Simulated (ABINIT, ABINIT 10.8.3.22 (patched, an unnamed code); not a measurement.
**Ca2Ge (Fm-3m): G0W0 on several meshes in ABINIT**

How does the mesh move the gap of Ca2Ge (Fm-3m)?

Main program and level: ABINIT 10.8.3.22 (patched build); LDA and many-body steps on it, plane waves.

## 1. Set-up

Symmetry: Fm-3m, No. 225, cubic system. The conventional cell has a = 7.187 Å, b = 7.187 Å, c = 7.187 Å, α = 90.00°, β = 90.00°, γ = 90.00°. Nearest to Ca lie 4 Ge at 3.11 Å. Nearest to Ge lie 8 Ca at 3.11 Å. Farther neighbours are not listed.

The cell and positions are those that the Materials Project relaxed with its own functionals (PBE, PBE+U or r2SCAN), kept fixed.

## 2. Empty states on the mesh, 2×2×2 mesh, 183 bands

This step: ABINIT 10.8.3.22 (patched build); DFT, LDA, plane waves, norm-conserving pseudopotentials.

The sums over transitions need many empty states on a uniform mesh; this step solves for them.

The input, run.abi:

```
acell 3*1.0 Angstrom
rprim 
  -0.000000000000 3.593705330000 3.593705330000
  3.593705330000 -0.000000000000 3.593705330000
  3.593705330000 3.593705330000 -0.000000000000
ntypat 2
znucl 20 32
natom 3
typat 1 1 2
xred 
  0.750000000000 0.750000000000 0.750000000000
  0.250000000000 0.250000000000 0.250000000000
  0.000000000000 0.000000000000 0.000000000000
pp_dirpath "pseudos"
pseudos "Ca.upf, Ge.upf"
ecut 35
ngkpt 2 2 2
nshiftk 1
shiftk 0 0 0
kptopt 1
chksymbreak 0
iscf -2
irdden 1
istwfk *1
nband 183
nbdbuf 16
tolwfr 1e-09
nstep 60
prtvol 0
indata_prefix "in"
outdata_prefix "out"
tmpdata_prefix "tmp"
```

Command:

```bash
$ abinit run.abi > log
```

Numbers of over 12 decimals in the logs are rounded to 6 here.

The log of the run:

```text
.Version 10.8.3.22 of ABINIT. v10.8.2 released Aug 2026.

 Symmetries : space group Fm -3 m (#225); Bravais cF (face-center cubic)
[... echo of the input left out ...]
== DATASET  1 ==================================================================
-   mpi_nproc: 1, omp_nthreads: -1 (-1 if OMP is not activated)

--- !DatasetInfo
iteration_state: {dtset: 1, }
dimensions: {natom: 3, nkpt: 3, mband: 183, nsppol: 1, nspinor: 1, nspden: 1, mpw: 6230, }
cutoff_energies: {ecut:  35.0, pawecutdg:  -1.0, }
[...]
2.63291    2.67587    2.67587    2.67587    2.68638    2.68638    2.68638    2.70875
   2.70875    2.70875    2.75959    2.75959    2.76132    2.76132    2.76132    2.79664
   2.79664    2.79664    2.89168    2.89175    2.89226    2.93366    2.93462
 prteigrs : prtvol=0 or 1, do not print more k-points.

== END DATASET(S) ==============================================================
================================================================================

 -outvars: echo values of variables after computation  --------
            nband         183
             nkpt           3
          spgroup         225
 [... the other variables as echoed above ...]

 Calculation completed.
```

The job ended after 2.3 min (1 MPI rank of Arm Neoverse V1, shared host; peak memory 0.15 GiB).

Numbers from this step:

```
gap                                                           : 0.5483 eV
k of the valence top                                          : 0.5, 0.5, 0
k of the conduction bottom                                    : 0.5, 0.5, 0
least direct gap                                              : 0.5483 eV
k points computed                                             : 3
lowest point of the top converged band, above the valence top : 69.6606 eV
```

On this mesh the gap is 0.548 eV.

The density comes from a self-consistent run that is not shown.

## 3. Screening, 2×2×2 mesh, 78 bands, screening to 114.3 eV

The RPA dielectric matrix is built and inverted for each q.

This step: RPA screening on LDA, plane waves, norm-conserving pseudopotentials.

run.abi, as its differences from that of step 2:

```diff
@@ -21,10 +21,11 @@
 chksymbreak 0
-iscf -2
-irdden 1
 istwfk *1
-nband 183
-nbdbuf 16
-tolwfr 1e-09
-nstep 60
-prtvol 0
+occopt 1
+irdwfk 1
+optdriver 3
+nband 78
+ecuteps 4.2
+inclvkb 2
+awtr 1
+symchi 1
 indata_prefix "in"
```

Command:

```bash
$ abinit run.abi > log
```

The log of the run:

```text
.Version 10.8.3.22 of ABINIT. v10.8.2 released Aug 2026.

 Symmetries : space group Fm -3 m (#225); Bravais cF (face-center cubic)
[... echo of the input left out ...]
== DATASET  1 ==================================================================
-   mpi_nproc: 1, omp_nthreads: -1 (-1 if OMP is not activated)

--- !DatasetInfo
iteration_state: {dtset: 1, }
dimensions: {natom: 3, nkpt: 3, mband: 78, nsppol: 1, nspinor: 1, nspden: 1, mpw: 6230, }
cutoff_energies: {ecut:  35.0, pawecutdg:  -1.0, }
electrons: {nelect:   3.40000000E+01, charge:   0.00000000E+00, occopt:   1.00000000E+00, tsmear:   1.00000000E-02, }

 SCREENING: Calculation of the susceptibility and dielectric matrices

 Based on a program developped by R.W. Godby, V. Olevano, G. Onida, and L. Reining.
 Incorporated in ABINIT by V. Olevano, G.-M. Rignanese, and M. Torrent.
.Using double precision arithmetic ; gwpc =  8

[... cell and pseudopotentials left out ...]
--------------------------------------------------------------------------------

 ==== K-mesh for the wavefunctions ====
 Number of points in the irreducible wedge :     3
[... list of points left out ...]
 Together with 48 symmetry operations and time-reversal symmetry
 yields     8 points in the full Brillouin Zone.

 ==== Q-mesh for the screening function ====
 Number of points in the irreducible wedge :     3
[... list of points left out ...]
 Together with 48 symmetry operations and time-reversal symmetry
 yields     8 points in the full Brillouin Zone.

 setmesh: FFT mesh size selected  =    36x   36x   36
          total number of points  =        46656

 vcoul_init : cutoff-mode = AUXILIARY_FUNCTION
 q-points for optical limit:   1
     1)      0.000010    0.000020    0.000030

- screening: taking advantage of time-reversal symmetry
- Maximum band index for partially occupied states nbvw = 17
- Remaining bands to be divided among processors   nbcw = 61
- Number of bands treated by each node ~61

 Number of electrons calculated from density =   34.0000; Expected =   34.0000
 average of density, n =  0.054278
 r_s =    1.6384
 omega_plasma =   22.4734 [eV]

 calculating chi0 at frequencies [eV] :
  1    0.000000E+00    0.000000E+00
  2    0.000000E+00    2.247336E+01

--------------------------------------------------------------------------------
  q-point number  1        q = ( 0.000000, 0.000000, 0.000000) [r.l.u.]
--------------------------------------------------------------------------------
[... chi0 elements left out ...]
 For q-point:  0.000010 0.000020 0.000030
  dielectric constant =  63.3077
  dielectric constant without local fields =  83.8117

  Average fulfillment of the sum rule on Im[epsilon] for q-point    1 :     46.34  [%]
[... wings left out ...]
  q-point number  2        q = ( 0.500000, 0.000000, 0.000000) [r.l.u.]
--------------------------------------------------------------------------------
[... chi0 elements left out ...]
  Average fulfillment of the sum rule on Im[epsilon] for q-point    2 :     51.71  [%]

 [... 1 further q-points ...]
```

Elapsed: 19 s, on 1 MPI rank; peak memory 0.29 GiB.

This step gave:

- ε∞ with local fields, on this mesh, along the program's q direction: 63.31
- the same without local fields: 83.81
- plasma frequency: 22.47 eV
- plane waves in the screening matrix: 259

Local fields lower ε∞ by 24 %. On a Γ-centred mesh this coarse the value itself is usually too large, while a short band sum pulls it down.

## 4. 2×2×2

The self-energy is evaluated for the states that the input lists, and the levels follow from it, in one-shot runs by the linearised quasiparticle equation.

This step: G0W0 on LDA, plane waves, norm-conserving pseudopotentials.

run.abi, as its differences from that of step 3:

```diff
@@ -24,8 +24,17 @@
 irdwfk 1
-optdriver 3
+optdriver 4
 nband 78
+gwcalctyp 0
+ecutsigx 35
+symsigma 1
+nkptgw 2
+kptgw 
+  0.5000000000 0.5000000000 0.0000000000
+  0.0000000000 0.0000000000 0.0000000000
+bdgw 
+  16 19
+  15 20
 ecuteps 4.2
-inclvkb 2
-awtr 1
-symchi 1
+irdscr 1
+ppmodel 1
 indata_prefix "in"
```

Command:

```bash
$ abinit run.abi > log
```

The log of the run:

```text
.Version 10.8.3.22 of ABINIT. v10.8.2 released Aug 2026.

 Symmetries : space group Fm -3 m (#225); Bravais cF (face-center cubic)
[... echo of the input left out ...]
== DATASET  1 ==================================================================
-   mpi_nproc: 1, omp_nthreads: -1 (-1 if OMP is not activated)

--- !DatasetInfo
iteration_state: {dtset: 1, }
dimensions: {natom: 3, nkpt: 3, mband: 78, nsppol: 1, nspinor: 1, nspden: 1, mpw: 6230, }
cutoff_energies: {ecut:  35.0, pawecutdg:  -1.0, }
electrons: {nelect:   3.40000000E+01, charge:   0.00000000E+00, occopt:   1.00000000E+00, tsmear:   1.00000000E-02, }

 SIGMA: Calculation of the GW corrections

 Based on a program developped by R.W. Godby, V. Olevano, G. Onida, and L. Reining.
 Incorporated in ABINIT by V. Olevano, G.-M. Rignanese, and M. Torrent.
.Using double precision arithmetic ; gwpc =  8

[... cell and pseudopotentials left out ...]
--------------------------------------------------------------------------------

 ==== K-mesh for the wavefunctions ====
 Number of points in the irreducible wedge :     3
[... list of points left out ...]
 Together with 48 symmetry operations and time-reversal symmetry
 yields     8 points in the full Brillouin Zone.

 ==== Q-mesh for screening function ====
 Number of points in the irreducible wedge :     3
[... list of points left out ...]
 Together with 48 symmetry operations and time-reversal symmetry
 yields     8 points in the full Brillouin Zone.

 vcoul_init : cutoff-mode = AUXILIARY_FUNCTION
 q-points for optical limit:   1
     1)      0.000010    0.000020    0.000030
 setmesh: FFT mesh size selected  =    54x   54x   54
          total number of points  =       157464

 Number of electrons calculated from density =   34.0000; Expected =   34.0000
 average of density, n =  0.054278
 r_s =    1.6384
 omega_plasma =   22.4734 [eV]

 === KS Band Gaps ===
  >>>> For spin  1
   Minimum direct gap =   0.5482 [eV], located at k-point      :   0.5000  0.5000  0.0000
   Fundamental gap    =   0.5482 [eV], Top of valence bands at :   0.5000  0.5000  0.0000
                                       Bottom of conduction at :   0.5000  0.5000  0.0000
 SIGMA fundamental parameters:
 PLASMON POLE MODEL  1
 number of plane-waves for SigmaX                 6183
 number of plane-waves for SigmaC and W            259
 number of plane-waves for wavefunctions          6183
 number of bands                                    78
 number of independent spin polarizations            1
 number of spinorial components                      1
 number of k-points in IBZ                           3
 number of q-points in IBZ                           3
 number of symmetry operations                      48
 number of k-points in BZ                            8
 number of q-points in BZ                            8
 number of frequencies for dSigma/dE                 9
 frequency step for dSigma/dE [eV]                0.25
 number of omega for Sigma on real axis              0
 max omega for Sigma on real axis  [eV]           0.00
 zcut for avoiding poles [eV]                     0.10

 EPSILON^-1 parameters (SCR file):
 dimension of the eps^-1 matrix on file            259
 dimension of the eps^-1 matrix used               259
 number of plane-waves for wavefunctions          6183
 number of bands                                    78
 number of q-points in IBZ                           3
 number of frequencies                               2
 number of real frequencies                          1
 number of imag frequencies                          1

 matrix elements of self-energy operator (all in [eV])

 Perturbative Calculation

--- !SelfEnergy_ee
iteration_state: {dtset: 1, }
kpoint     : [   0.500,    0.500,    0.000, ]
spin       : 1
KS_gap     :    0.548
QP_gap     :    1.199
Delta_QP_KS:    0.650
data: !SigmaeeData |
     Band     E0 <VxcDFT>   SigX SigC(E0)      Z dSigC/dE  Sig(E)    E-E0       E
       16   3.440 -10.703 -12.366   1.526   0.770  -0.299 -10.808  -0.105   3.334
       17   3.440 -10.703 -12.366   1.526   0.770  -0.299 -10.808  -0.105   3.334
       18   3.988  -8.170  -3.892  -3.582   0.784  -0.276  -7.624   0.545   4.533
       19   5.084 -10.729  -5.225  -4.085   0.773  -0.293  -9.631   1.097   6.181

--- !SelfEnergy_ee
iteration_state: {dtset: 1, }
kpoint     : [   0.000,    0.000,    0.000, ]
spin       : 1
KS_gap     :    1.561
QP_gap     :    1.877
Delta_QP_KS:    0.316
data: !SigmaeeData |
     Band     E0 <VxcDFT>   SigX SigC(E0)      Z dSigC/dE  Sig(E)    E-E0       E
       15   3.044 -10.949 -11.991   1.291   0.768  -0.303 -10.758   0.191   3.235
       16   3.044 -10.949 -11.991   1.291   0.768  -0.303 -10.758   0.191   3.235
       17   3.044 -10.949 -11.991   1.291   0.768  -0.303 -10.758   0.191   3.235
       18   4.606  -9.138  -4.890  -3.601   0.783  -0.277  -8.631   0.507   5.113
       19   5.251 -11.827  -5.754  -4.260   0.768  -0.301 -10.434   1.393   6.644
       20   5.251 -11.827  -5.754  -4.260   0.768  -0.301 -10.434   1.393   6.644

== END DATASET(S) ==============================================================
================================================================================

 -outvars: echo values of variables after computation  --------
           etotal      0.0000000000E+00
            nband          78
             nkpt           3
          spgroup         225
 [... the other variables as echoed above ...]

 Calculation completed.
```

Wall time 13 s (1 MPI rank); peak memory 0.31 GiB.

Numbers from this step:

```
G0W0 gap on the points computed              : 1.199 eV
starting gap on the mesh                     : 0.5483 eV
k of the valence top                         : 0.5, 0.5, 0
k of the conduction bottom                   : 0.5, 0.5, 0
Z at the valence top                         : 0.77
Z at the conduction bottom                   : 0.784
least direct G0W0 gap on the computed points : 1.199 eV
```

The gap on the mesh goes from 0.55 eV to 1.20 eV, a correction of +0.65 eV.

## 5. Empty states on the mesh, 4×4×4 mesh, 84 bands

This step: DFT, LDA, plane waves, norm-conserving pseudopotentials.

run.abi, as its differences from that of step 4:

```diff
@@ -16,3 +16,3 @@
 ecut 35
-ngkpt 2 2 2
+ngkpt 4 4 4
 nshiftk 1
@@ -21,20 +21,10 @@
 chksymbreak 0
+iscf -2
+irdden 1
 istwfk *1
-occopt 1
-irdwfk 1
-optdriver 4
-nband 78
-gwcalctyp 0
-ecutsigx 35
-symsigma 1
-nkptgw 2
-kptgw 
-  0.5000000000 0.5000000000 0.0000000000
-  0.0000000000 0.0000000000 0.0000000000
-bdgw 
-  16 19
-  15 20
-ecuteps 4.2
-irdscr 1
-ppmodel 1
+nband 84
+nbdbuf 6
+tolwfr 1e-09
+nstep 60
+prtvol 0
 indata_prefix "in"
```

Command:

```bash
$ abinit run.abi > log
```

The log of the run:

```text
.Version 10.8.3.22 of ABINIT. v10.8.2 released Aug 2026.

 Symmetries : space group Fm -3 m (#225); Bravais cF (face-center cubic)
[... echo of the input left out ...]
== DATASET  1 ==================================================================
-   mpi_nproc: 1, omp_nthreads: -1 (-1 if OMP is not activated)

--- !DatasetInfo
iteration_state: {dtset: 1, }
dimensions: {natom: 3, nkpt: 8, mband: 84, nsppol: 1, nspinor: 1, nspden: 1, mpw: 6230, }
cutoff_energies: {ecut:  35.0, pawecutdg:  -1.0, }
[...]
1.08311    1.12218    1.19448    1.19448    1.19448    1.27953    1.27953    1.27953
   1.28803    1.28803    1.28803    1.34511    1.34511    1.37768    1.37768    1.37768
   1.45299    1.59848    1.62596    1.62604
 prteigrs : prtvol=0 or 1, do not print more k-points.

== END DATASET(S) ==============================================================
================================================================================

 -outvars: echo values of variables after computation  --------
            nband          84
             nkpt           8
          spgroup         225
 [... the other variables as echoed above ...]

 Calculation completed.
```

Elapsed: 2 min, on 1 MPI rank; peak memory 0.14 GiB.

This step gave:

- gap: 0.5483 eV
- k of the valence top: 0.5, 0.5, 0
- k of the conduction bottom: 0.5, 0.5, 0
- least direct gap: 0.5483 eV
- k points computed: 8
- lowest point of the top converged band, above the valence top: 34.05 eV

On this mesh the gap is 0.548 eV.

## 6. Screening, 4×4×4 mesh, 78 bands, screening to 114.3 eV

This step: RPA screening on LDA, plane waves, norm-conserving pseudopotentials.

run.abi, as its differences from that of step 5:

```diff
@@ -21,10 +21,11 @@
 chksymbreak 0
-iscf -2
-irdden 1
 istwfk *1
-nband 84
-nbdbuf 6
-tolwfr 1e-09
-nstep 60
-prtvol 0
+occopt 1
+irdwfk 1
+optdriver 3
+nband 78
+ecuteps 4.2
+inclvkb 2
+awtr 1
+symchi 1
 indata_prefix "in"
```

Command:

```bash
$ abinit run.abi > log
```

The log of the run:

```text
.Version 10.8.3.22 of ABINIT. v10.8.2 released Aug 2026.

 Symmetries : space group Fm -3 m (#225); Bravais cF (face-center cubic)
[... echo of the input left out ...]
== DATASET  1 ==================================================================
-   mpi_nproc: 1, omp_nthreads: -1 (-1 if OMP is not activated)

--- !DatasetInfo
iteration_state: {dtset: 1, }
dimensions: {natom: 3, nkpt: 8, mband: 78, nsppol: 1, nspinor: 1, nspden: 1, mpw: 6230, }
cutoff_energies: {ecut:  35.0, pawecutdg:  -1.0, }
electrons: {nelect:   3.40000000E+01, charge:   0.00000000E+00, occopt:   1.00000000E+00, tsmear:   1.00000000E-02, }

 SCREENING: Calculation of the susceptibility and dielectric matrices

 Based on a program developped by R.W. Godby, V. Olevano, G. Onida, and L. Reining.
 Incorporated in ABINIT by V. Olevano, G.-M. Rignanese, and M. Torrent.
.Using double precision arithmetic ; gwpc =  8

[... cell and pseudopotentials left out ...]
--------------------------------------------------------------------------------

 ==== K-mesh for the wavefunctions ====
 Number of points in the irreducible wedge :     8
[... list of points left out ...]
 Together with 48 symmetry operations and time-reversal symmetry
 yields    64 points in the full Brillouin Zone.

 ==== Q-mesh for the screening function ====
 Number of points in the irreducible wedge :     8
[... list of points left out ...]
 Together with 48 symmetry operations and time-reversal symmetry
 yields    64 points in the full Brillouin Zone.

 setmesh: FFT mesh size selected  =    36x   36x   36
          total number of points  =        46656

 vcoul_init : cutoff-mode = AUXILIARY_FUNCTION
 q-points for optical limit:   1
     1)      0.000010    0.000020    0.000030

- screening: taking advantage of time-reversal symmetry
- Maximum band index for partially occupied states nbvw = 17
- Remaining bands to be divided among processors   nbcw = 61
- Number of bands treated by each node ~61

 Number of electrons calculated from density =   34.0000; Expected =   34.0000
 average of density, n =  0.054278
 r_s =    1.6384
 omega_plasma =   22.4734 [eV]

 calculating chi0 at frequencies [eV] :
  1    0.000000E+00    0.000000E+00
  2    0.000000E+00    2.247336E+01

--------------------------------------------------------------------------------
  q-point number  1        q = ( 0.000000, 0.000000, 0.000000) [r.l.u.]
--------------------------------------------------------------------------------
[... chi0 elements left out ...]
 For q-point:  0.000010 0.000020 0.000030
  dielectric constant =  17.4647
  dielectric constant without local fields =  21.5610

  Average fulfillment of the sum rule on Im[epsilon] for q-point    1 :     46.52  [%]
[... wings left out ...]
  q-point number  2        q = ( 0.250000, 0.000000, 0.000000) [r.l.u.]
--------------------------------------------------------------------------------
[... chi0 elements left out ...]
  Average fulfillment of the sum rule on Im[epsilon] for q-point    2 :     55.70  [%]

 [... 6 further q-points ...]
```

Wall time 2.6 min (1 MPI rank); peak memory 0.61 GiB.

This step gave:

```
ε∞ with local fields, on this mesh, along the program's q direction : 17.46
the same without local fields                                       : 21.56
plasma frequency                                                    : 22.47 eV
plane waves in the screening matrix                                 : 259
```

(Continued in part 2 of 2.)

[Paths, hosts, dates, memory and timing lines, banners, echoed tables and standing remarks are left out of the program output.]

[Logs are printed without paths, hosts, clocks, repeated set-up lines and the standing remarks that a program may print on its own settings, such as how far it seeks lower states.]

[Runs of the session that timed out or met a known fault of the program may be left out.]

[Hosts, paths, dates, database ids (printed as entryN), source tags and the programs' standing remarks are cut or masked in the printed files.]

[G0W0 gaps are taken among the corrected bands and points alone; a level outside them can change the order at an edge.]

[Where the unnamed code stands beside ABINIT at settings called matched, ABINIT's density can come from a denser mesh and the files from another edition; pairs whose starting gaps differed by over 0.03 eV were left out, so agreement reads better than it is.]
